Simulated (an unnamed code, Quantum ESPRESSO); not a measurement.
# VOs (Pm-3m): electron–phonon coupling with Quantum ESPRESSO, part 5 of 7

Each step names its level of theory.

So far, highest frequency, solved or plainly interpolated (cm⁻¹): step 4 (phonons and couplings with ph.x: Fermi–Dirac smearing of …) 282; step 6 (cutoff 476.199 eV) 282. The relaxed cell has a = 2.988 Å (conventional setting).

## Step 7: Coupling and resistivity: Fermi–Dirac smearing of 0.1 eV

A first run on coarse meshes.

This step: DFT PBEsol, scalar-relativistic, plane waves, PAW (unnamed code).

Input file input.yaml:

```yaml
crystal:
  lattice:
    - [2.9877643838, 0.0, 0.0]
    - [0.0, 2.9877643838, 0.0]
    - [0.0, 0.0, 2.9877643838]
  atoms:
    - { symbol: V, position: [0.0, 0.0, 0.0] }
    - { symbol: Os, position: [0.5, 0.5, 0.5] }
kpoints:
  mp_grid: { grid: [6, 6, 6] }
hamiltonian:
  xc: pbesol
scf:
  occupations: { method: fermi_dirac, width: 0.1 }
output:
  eigenvalues: true
phonons:
  method: dfpt
  qmesh: [2, 2, 2]
  temperatures: { t_max: 1000, t_step: 50 }
  qpath:
    path:
      - [[0.0, 0.0, 0.0], [0.0, 0.5, 0.0], [0.5, 0.5, 0.0], [0.0, 0.0, 0.0], [0.5, 0.5, 0.5], [0.0, 0.5, 0.0]]
      - [[0.5, 0.5, 0.5], [0.5, 0.5, 0.0]]
    npoints: 10
  electrical_resistivity:
    mesh: [8, 8, 8]
    temperatures: [20.0, 50.0, 77.0, 100.0, 150.0, 200.0, 300.0, 400.0, 600.0, 800.0]
  electron_occupations: "off"
```

Started as:

```
$ dft run input.yaml --threads 4 --pin off --max-ram 8192MiB --backend cpu --events-out ev --progress --plain --runs-dir out
```

Numbers of over 12 decimals in the logs are rounded to 6 here.

Log:

```text
[...]
Crystal: 2 atoms, lattice volume = 26.671 Å³
Basis set: ecut = 420 eV, 485 PW (Γ), exchange–correlation on 40×40×40 points (8 copies of the dense FFT grid, shifted against one another)
Bands: 19, of which v1, the nominal top of the filled ones, is band 15 counted from 1 (14 counted from 0)
Symmetry: 48 space group operations
k-points: 20 of 216
[...]
SCF iter   1: F=—  HF=-14136.832037 eV  |F-HF|=—  |Δ(HF+E_count)|=         —  Δρ=7.55e-3  dr2=8.34e-3  ethr=1.77e-3  ⟨swp⟩=4.3  Hψ=1440  notcnv=0
[...]
SCF iter   8: F=-14136.830452 eV  HF=-14136.830452 eV  |F-HF|=1.82e-12  |Δ(HF+E_count)|=  1.27e-11  Δρ=4.46e-8  dr2=3.64e-13  ethr=1.00e-12  ⟨swp⟩=5.0  Hψ=1447  notcnv=0
SCF 1 converged in 8 iterations: F = -14136.830452 eV  dr2 = 3.64e-13
[...]
phonons: the bands overlap, so this run is a metal and interpolates without the dipole-dipole term. If the crystal is really an insulator or semiconductor, its LO-TO splitting is missing
NSCF: frozen V_eff on 20 k-points
[...]
DFPT response loops at q = (0, 0, 0) (fractional): preconditioner auto → Kerker (q_TF=auto, 2.767 Å⁻¹) (partly filled bands, converged f_vac=0.000); β = 1.00, the filter's whole step (`scf.mixing.beta` (0.50) is not read by the response loops under this deck's `scf.mixing.preconditioner`; to damp them name `kerker` or `kerker_dos`, under which they read `scf.mixing.beta`, and type it under 1.00, their step now; both keys bind the ground state too); Broyden in place of MSR1
[...]
SCF iter   1: F=—  HF=-14136.832037 eV  |F-HF|=—  |Δ(HF+E_count)|=         —  Δρ=7.55e-3  dr2=8.34e-3  ethr=1.77e-3  ⟨swp⟩=4.3  Hψ=1440  notcnv=0
[...]
SCF iter   8: F=-14136.830452 eV  HF=-14136.830452 eV  |F-HF|=1.82e-12  |Δ(HF+E_count)|=  1.27e-11  Δρ=4.64e-8  dr2=3.99e-13  ethr=1.00e-12  ⟨swp⟩=2.2  Hψ=760  notcnv=0
SCF 2 converged in 8 iterations: F = -14136.830452 eV  dr2 = 3.99e-13
[...]
SCF converged after 8 iterations
Free energy (F): -14136.830452 eV
[...]
Internal energy: -14136.759157 eV  (E = F + TS)
E sigma→0 (E₀):  -14136.794805 eV
Entropy (-TS):   -0.071295 eV (-35.647 meV/atom)
Fermi energy:    22.526127 eV
[...]
--- Band table (eV; the first three rows and the last of 20) ---
  k-point 0: bands = [... 11 lower, 20.3867, 20.3867, 20.3867, 23.3831, 23.3831, 25.2466, 25.2466, 25.2466]
  k-point 1: bands = [... 11 lower, 20.2985, 20.2985, 20.6373, 22.7909, 23.5957, 24.1611, 24.1611, 24.8674]
  k-point 2: bands = [... 11 lower, 20.1826, 20.1826, 21.3271, 21.4288, 22.6535, 22.6535, 23.9277, 24.0494]
  k-point 19: bands = [... 11 lower, 20.0753, 20.0753, 20.0753, 23.5696, 23.5696, 24.1633, 24.1633, 29.9500]
--- Phonons (Γ-DFPT): 2 representative perturbations + reference (Σ response iterations 8) ---
  ASR residual: 2.308e-3 → 0.000e0 eV/Å²; symmetrization residual: 2.473e-7 eV/Å²
  ASR residual per site (eV/Å²): 1.55e-3 2.31e-3
  Γ frequencies (cm⁻¹): 0.00 0.00 0.00 184.09 184.09 184.09
--- Phonons (arbitrary-q DFPT): 4 irreducible q on the 2×2×2 mesh ---
  q = [0.0000, 0.0000, 0.0000] (star 1, of the zone-centre solve; hermiticity 9.87e-8, symmetrization 1.09e-12): -0.00 -0.00 0.00 184.09 184.09 184.09
  q = [0.0000, 0.0000, -0.5000] (star 3, 4 solved perturbations in 208 linear systems a pass and spin channel, the states on 64 of 216 k-point pairs; hermiticity 3.05e-9, symmetrization 2.38e-9): 106.27 106.27 151.30 228.61 228.61 293.92
[...]
q = [-0.5000, -0.5000, -0.5000] (star 1, 2 solved perturbations on 40 of 216 k-point pairs; hermiticity 6.19e-11, symmetrization 3.09e-11): 153.12 153.12 153.12 254.32 254.32 254.32
  sum rule: each row above includes the acoustic sum rule's correction from the zone centre's row sums; it moved no ω² by more than (2.88 cm⁻¹)²
  mesh force constants: q→R imaginary residual 2.71e-17; ASR residual 2.308e-3 → 0.000e0 eV/Å²; symmetrization residual 1.243e-14 eV/Å²
  interpolated dispersion: 62 rows × 6 modes
  density of states and harmonic sums: on the 22×22×22 q-mesh, interpolated from the force constants of a 2×2×2 supercell (no non-analytic term)
  largest difference from the sums on the solved wave vectors: F 7.05e-2 eV, S 1.03e-4 and C_V 3.23e-5 eV/K
  zero-point energy: 0.065306 eV/cell   skipped modes (ω ≤ 0): 3   left out of the sums: 4.70e-5 of the cell's modes: C_V's classical limit lies that fraction below 3 k_B per atom; for a crystal, a wire or a layer, F and S can be off by more, and a phonons.interpolated_qmesh denser along its periods is the remedy for the sampling
--- Electrical resistivity: potentials and phonons of a 2×2×2 supercell ---
  scattering by harmonic phonons alone, with no dipole-dipole term; scattering by other electrons, impurities, surfaces and spin disorder is left out, and so is spin–orbit coupling
  the resistivity is that of a variational response, whose dependence on the energy is improved iteratively
  at the Fermi level of each mesh (of a tensor a third of its trace):
           mesh   spin    states/(eV spin)  plasma energy (eV)         λ      λ_tr    ħω_log (meV)
          8×8×8                     1.1571              6.6763    0.9732    0.9270          17.740
          4×4×4                     1.0361              5.6834    1.0277    0.8621          17.103
  resistivity on the deck's mesh, µΩ·cm:
     T (K)       trace/3  mesh converged            xx            yy            zz    lowest order   relaxation time
     20.00     1.5249e-2              no     1.5249e-2     1.5249e-2     1.5249e-2       3.5178e-2         1.6143e-2
     50.00     9.4063e-1              no     9.4063e-1     9.4063e-1     9.4063e-1        1.2893e0         9.6784e-1
     77.00      2.8126e0              no      2.8126e0      2.8126e0      2.8126e0        3.3756e0          2.8925e0
    100.00      4.7637e0              no      4.7637e0      4.7637e0      4.7637e0        5.4267e0          4.9109e0
    150.00      9.2909e0              no      9.2909e0      9.2909e0      9.2909e0        1.0063e1          9.6003e0
    200.00      1.3744e1              no      1.3744e1      1.3744e1      1.3744e1        1.4640e1          1.4208e1
    300.00      2.2320e1              no      2.2320e1      2.2320e1      2.2320e1        2.3588e1          2.3074e1
    400.00      3.0737e1              no      3.0737e1      3.0737e1      3.0737e1        3.2485e1          3.1766e1
    600.00      4.7661e1              no      4.7661e1      4.7661e1      4.7661e1        5.0699e1          4.9216e1
    800.00      6.4915e1              no      6.4915e1      6.4915e1      6.4915e1        6.9843e1          6.6947e1
  mean free path at 20 K (of a tensor a third of its trace): 4876 nm by what each carries, 3372 by the Fermi surface alone
[...]
the resistivity times a path that all electrons share, by the Fermi surface of the deck's mesh alone (a third of the trace): 5.142e-16 Ω·m²
  not converged in the mesh (λ; λ_tr; the resistivity at 20 K by 4.39 %; the resistivity at 50 K by 23.33 %; the resistivity at 77 K by 25.71 %; the resistivity at 100 K by 27.01 %; the resistivity at 150 K by 28.43 %; the resistivity at 200 K by 28.88 %; the resistivity at 300 K by 28.68 %; the resistivity at 400 K by 28.01 %; the resistivity at 600 K by 26.60 %; the resistivity at 800 K by 25.61 %): between neighbo [...]
  vibrations of 8 cells: unjudged by the run; compare a larger repeat
  the changes of the potential over all sites missed a rigid shift's by 0.00 % (the site terms' by 0.02 %)
  between the force constants' wavevectors the phonons are obtained by Fourier interpolation alone: phonons.electron_occupations is off
```

The job ended after 18 s (4 threads of Arm Neoverse V2, shared host; peak memory 0.5 GiB).

Reading the cycles: dr2 is the Hartree energy of the density residual (eV), the measure of convergence; HF is the Harris–Foulkes estimate of the energy, which meets the free energy F at convergence.

Numbers from this step:

- zero point energy: 0.06531 eV/cell
- share of imaginary modes in the plain interpolation between solved wavevectors: 0
- highest frequency, solved or plainly interpolated: 293.9 cm⁻¹
- Debye temperature (second moment): 353 K
- resistivity at 300 K: 22.32 μΩ cm
- coupling constant λ: 0.9732
- density of states at the Fermi level: 1.157 states/eV a spin and cell
- log mean phonon energy ħω_log: 17.74 meV
- transport coupling constant λ_tr: 0.927, 0.927, 0.927 (xx, yy, zz)
- Drude plasma energy: 6.676, 6.676, 6.676 eV (xx, yy, zz)
- resistivity times mean free path: 5.142, 5.142, 5.142 × 10⁻¹⁶ Ω m² (xx, yy, zz)
- second-moment phonon energy ħω₂: 21.08 meV, from the broadened α²F curve
- coupling λ by branch: 0.206, 0.171, 0.227, 0.14, 0.112, 0.117 (branches by rank of frequency)

Solved on the 2×2×2 mesh alone; all other wavevectors are interpolated. The phonon branches at the labelled points (cm⁻¹):

| point | branch 1 | branch 2 | branch 3 | branch 4 | branch 5 | branch 6 |
| --- | --- | --- | --- | --- | --- | --- |
| Γ | 0 | 0 | 0 | 184 | 184 | 184 |
| halfway | 80 | 80 | 113 | 206 | 206 | 242 |
| X | 106 | 106 | 151 | 229 | 229 | 294 |
| halfway | 101 | 102 | 118 | 210 | 260 | 286 |
| M | 91 | 91 | 96 | 188 | 282 | 282 |
| halfway | 85 | 91 | 121 | 208 | 243 | 257 |
| Γ | 0 | 0 | 0 | 184 | 184 | 184 |
| halfway | 106 | 106 | 106 | 247 | 247 | 247 |
| R | 153 | 153 | 153 | 254 | 254 | 254 |
| halfway | 101 | 115 | 127 | 234 | 252 | 278 |
| X | 106 | 106 | 151 | 229 | 229 | 294 |
| jump to R | 153 | 153 | 153 | 254 | 254 | 254 |
| halfway | 122 | 122 | 128 | 224 | 270 | 270 |
| M | 91 | 91 | 96 | 188 | 282 | 282 |

The phonon branches as a text plot (rows in cm⁻¹):

```
    288 |      ********                              *****
    276 |     *      ******                        **        ****
    263 |    *      *     ****             **    **        **
    251 |          *                    **************    *
    239 |   *     *          **        *          *** **   **
    227 |      ****           **     ***             *****   *
    214 |  * **    *                 **
    202 |   *       **    *******   *                         *
    190 |***          ****      *****                          **
    178 |
    165 |
    153 |      ***                           *****      ***
    141 |     *   *                         **   ***   *   **
    129 |    *     *                       **     * * *     **
    116 |   *             *****          ***       ****      **
    104 |      *******   *     *     ******         *  ***    ***
     92 |    **      *********      *  *             **        **
     80 |  **                ** *    **
     67 |                      *
     55 | **                    *   *
     43 |                       ** *
     31 |**                      * *
     18 |*                       *
      6 |                         *
         Γ      X      M          Γ            R        X|R     M
```

The Eliashberg function α²F has structure finer than the step of the table below, so its rows give means over 2 meV, whole bins alone (the curve runs from 0.142 to 36.3 meV). Peaks (meV: height): α²F 12.1: 1.15, 14.4: 1.20, 27.2: 0.703, 32.6: 0.558; α²F tr 12.1: 1.07, 14.4: 1.12, 27.2: 0.686, 32.6: 0.608.

Table of Eliashberg function α²F by phonon energy; means over each step:

| phonon energy (meV) | α²F | α²F tr |
| --- | --- | --- |
| 2 | 3.6e-5 | 7.7e-6 |
| 4 | 5.2e-4 | 2.8e-4 |
| 6 | 0.00511 | 0.00271 |
| 8 | 0.0214 | 0.0153 |
| 10 | 0.0818 | 0.0750 |
| 12 | 0.710 | 0.660 |
| 14 | 0.826 | 0.764 |
| 16 | 0.310 | 0.285 |
| 18 | 0.0477 | 0.0403 |
| 20 | 1.6e-5 | 1.1e-5 |
| 22 | 5.6e-4 | 4.8e-4 |
| 24 | 0.165 | 0.130 |
| 26 | 0.526 | 0.467 |
| 28 | 0.522 | 0.520 |
| 30 | 0.392 | 0.418 |
| 32 | 0.518 | 0.580 |
| 34 | 0.484 | 0.528 |

Resistivity, by row:

| T (K) | ρ_xx (μΩ cm) | ρ_yy | ρ_zz | ρ by Ziman's lowest order, mean | ρ by relaxation times, mean | within 2 % of the coarser mesh |
| --- | --- | --- | --- | --- | --- | --- |
| 20 | 0.01525 | 0.01525 | 0.01525 | 0.03518 | 0.01614 | no |
| 50 | 0.9406 | 0.9406 | 0.9406 | 1.289 | 0.9678 | no |
| 77 | 2.813 | 2.813 | 2.813 | 3.376 | 2.892 | no |
| 100 | 4.764 | 4.764 | 4.764 | 5.427 | 4.911 | no |
| 150 | 9.291 | 9.291 | 9.291 | 10.06 | 9.6 | no |
| 200 | 13.74 | 13.74 | 13.74 | 14.64 | 14.21 | no |
| 300 | 22.32 | 22.32 | 22.32 | 23.59 | 23.07 | no |
| 400 | 30.74 | 30.74 | 30.74 | 32.49 | 31.77 | no |
| 600 | 47.66 | 47.66 | 47.66 | 50.7 | 49.22 | no |
| 800 | 64.92 | 64.92 | 64.92 | 69.84 | 66.95 | no |

Some points of the scattering mesh along the symmetry lines, up to three branches each (those of largest λ), at most 39 rows; the frequencies are those of the scattering step, which can differ from the solved and plainly interpolated ones; single rows converge slowly. Mode couplings:

| q1 | q2 | q3 | branch | ħω (meV) | λ_q | half width (meV) |
| --- | --- | --- | --- | --- | --- | --- |
| 0 | 0.375 | 0 | 1 | 12.37 | 0.195 | 0.109 |
| 0 | 0.375 | 0 | 2 | 12.37 | 0.195 | 0.109 |
| 0 | 0.375 | 0 | 6 | 34.66 | 0.203 | 0.885 |
| 0.25 | 0.5 | 0 | 1 | 12.57 | 0.151 | 0.0867 |
| 0.25 | 0.5 | 0 | 2 | 12.71 | 0.263 | 0.154 |
| 0.25 | 0.5 | 0 | 3 | 14.58 | 0.218 | 0.168 |
| 0.5 | 0.5 | 0 | 1 | 11.28 | 0.174 | 0.0803 |
| 0.5 | 0.5 | 0 | 3 | 11.94 | 0.266 | 0.138 |
| 0.5 | 0.5 | 0 | 4 | 23.37 | 0.213 | 0.424 |
| 0.125 | 0.125 | 0 | 4 | 24.16 | 0.31 | 0.659 |
| 0.125 | 0.125 | 0 | 5 | 24.88 | 0.371 | 0.835 |
| 0.125 | 0.125 | 0 | 6 | 26.38 | 0.275 | 0.696 |
| 0.25 | 0.25 | 0.25 | 1 | 13.15 | 0.167 | 0.105 |
| 0.25 | 0.25 | 0.25 | 2 | 13.15 | 0.167 | 0.105 |
| 0.25 | 0.25 | 0.25 | 3 | 13.21 | 0.588 | 0.373 |
| 0.375 | 0.5 | 0.375 | 1 | 16.3 | 0.14 | 0.135 |
| 0.375 | 0.5 | 0.375 | 2 | 16.85 | 0.109 | 0.112 |
| 0.375 | 0.5 | 0.375 | 5 | 31.69 | 0.13 | 0.476 |
| 0.125 | 0.5 | 0.125 | 1 | 12.34 | 0.236 | 0.131 |
| 0.125 | 0.5 | 0.125 | 2 | 13.86 | 0.169 | 0.118 |
| 0.125 | 0.5 | 0.125 | 3 | 16.24 | 0.18 | 0.173 |
| 0.5 | 0.5 | 0.375 | 4 | 30.47 | 0.155 | 0.522 |
| 0.5 | 0.5 | 0.375 | 5 | 32.19 | 0.108 | 0.408 |
| 0.5 | 0.5 | 0.375 | 6 | 32.19 | 0.108 | 0.408 |
| 0.5 | 0.5 | 0 | 1 | 11.28 | 0.174 | 0.0803 |
| 0.5 | 0.5 | 0 | 3 | 11.94 | 0.266 | 0.138 |
| 0.5 | 0.5 | 0 | 4 | 23.37 | 0.213 | 0.424 |

Largest shares of lambda; single rows converge slowly. Strongest modes:

| q1 | q2 | q3 | star | branch | ħω (meV) | λ_q | half width (meV) |
| --- | --- | --- | --- | --- | --- | --- | --- |
| 0.125 | 0.25 | 0.375 | 48 | 3 | 14.49 | 0.3037 | 0.2318 |
| 0.125 | 0.25 | 0.375 | 48 | 1 | 11.87 | 0.2383 | 0.122 |
| 0.125 | 0.25 | 0.25 | 24 | 3 | 14.25 | 0.4168 | 0.3075 |
| 0.125 | 0.25 | 0.375 | 48 | 2 | 13.28 | 0.1903 | 0.122 |
| 0.125 | 0.125 | 0.25 | 24 | 3 | 14.27 | 0.3412 | 0.2525 |
| 0.25 | 0.375 | 0.375 | 24 | 1 | 13.41 | 0.3309 | 0.2162 |
| 0.25 | 0.25 | 0.375 | 24 | 1 | 12.64 | 0.3232 | 0.1878 |
| 0.125 | 0.375 | 0.375 | 24 | 1 | 12.4 | 0.3199 | 0.1787 |

300 K. Table of cumulative share of the conductivity, along x by mean free path:

| mean free path (nm) | cumulative share of the conductivity, along x |
| --- | --- |
| 0.794 | 0.00380 |
| 0.891 | 0.00812 |
| 1 | 0.0235 |
| 1.12 | 0.0519 |
| 1.26 | 0.0632 |
| 1.41 | 0.0764 |
| 1.58 | 0.109 |
| 1.78 | 0.182 |
| 2.00 | 0.262 |
| 2.24 | 0.400 |
| 2.51 | 0.549 |
| 2.82 | 0.667 |
| 3.16 | 0.697 |
| 3.55 | 0.731 |
| 3.98 | 0.841 |
| 4.47 | 0.941 |
| 5.01 | 0.972 |
| 5.62 | 0.984 |
| 6.31 | 0.989 |

Resistivity by mesh:

| mesh | T (K) | mean rho (μΩ cm) |
| --- | --- | --- |
| 8x8x8 | 20 | 0.01525 |
| 8x8x8 | 300 | 22.32 |
| 8x8x8 | 800 | 64.92 |
| 4x4x4 | 20 | 0.01592 |
| 4x4x4 | 300 | 28.72 |
| 4x4x4 | 800 | 81.54 |

No LO-TO term; unit eigenvectors of the mass-weighted matrix. Modes at Γ, with each element's share of the kinetic energy:

| mode | frequency (cm⁻¹) | symmetry | V % | Os % |
| --- | --- | --- | --- | --- |
| 1 | 0.0 | T1u | 21 | 79 |
| 2 | 0.0 | T1u | 21 | 79 |
| 3 | 0.0 | T1u | 21 | 79 |
| 4 | 184.1 | T1u | 79 | 21 |
| 5 | 184.1 | T1u | 79 | 21 |
| 6 | 184.1 | T1u | 79 | 21 |

Displacements in mode 4 (184.1 cm⁻¹), the largest set to 1:
```
V1   0.00 -0.38  1.00
Os2  0.00  0.10 -0.27
```

Harmonic. Thermo, by row:

| T (K) | F_vib (meV/atom) | S (J/mol-atom/K) | C_V (J/mol-atom/K) |
| --- | --- | --- | --- |
| 0 | 32.65 | 0 | 0 |
| 50 | 32.27 | 2.83 | 6.702 |
| 100 | 28.89 | 10.35 | 15.17 |
| 150 | 21.65 | 17.41 | 19.45 |
| 200 | 11.05 | 23.33 | 21.55 |
| 250 | -2.36 | 28.27 | 22.66 |
| 300 | -18.13 | 32.46 | 23.32 |
| 350 | -35.91 | 36.09 | 23.73 |
| 400 | -55.46 | 39.28 | 24 |
| 450 | -76.56 | 42.12 | 24.2 |
| 500 | -99.06 | 44.67 | 24.33 |
| 550 | -122.8 | 47 | 24.44 |
| 600 | -147.7 | 49.13 | 24.52 |
| 650 | -173.7 | 51.09 | 24.58 |
| 700 | -200.7 | 52.92 | 24.63 |
| 750 | -228.5 | 54.62 | 24.67 |
| 800 | -257.3 | 56.21 | 24.7 |
| 850 | -286.8 | 57.71 | 24.73 |
| 900 | -317.1 | 59.12 | 24.75 |
| 950 | -348 | 60.46 | 24.77 |
| 1000 | -379.7 | 61.73 | 24.79 |

By its own test the run is not converged in the mesh. λ = 0.973 and 22.3 μΩ cm at 300 K. The run's own test puts 29 % between its two finest meshes on the component of the resistivity at 300 K that moves most, so it is not converged.

(Continued in part 6 of 7.)

[Logs are printed without paths, hosts, clocks, repeated set-up lines and the standing remarks that a program may print on its own settings, such as how far it seeks lower states.]

[Hosts, paths, dates, database ids (printed as entryN), source tags and the programs' standing remarks are cut or masked in the printed files.]

[This study's Quantum ESPRESSO runs used version 7.5.]
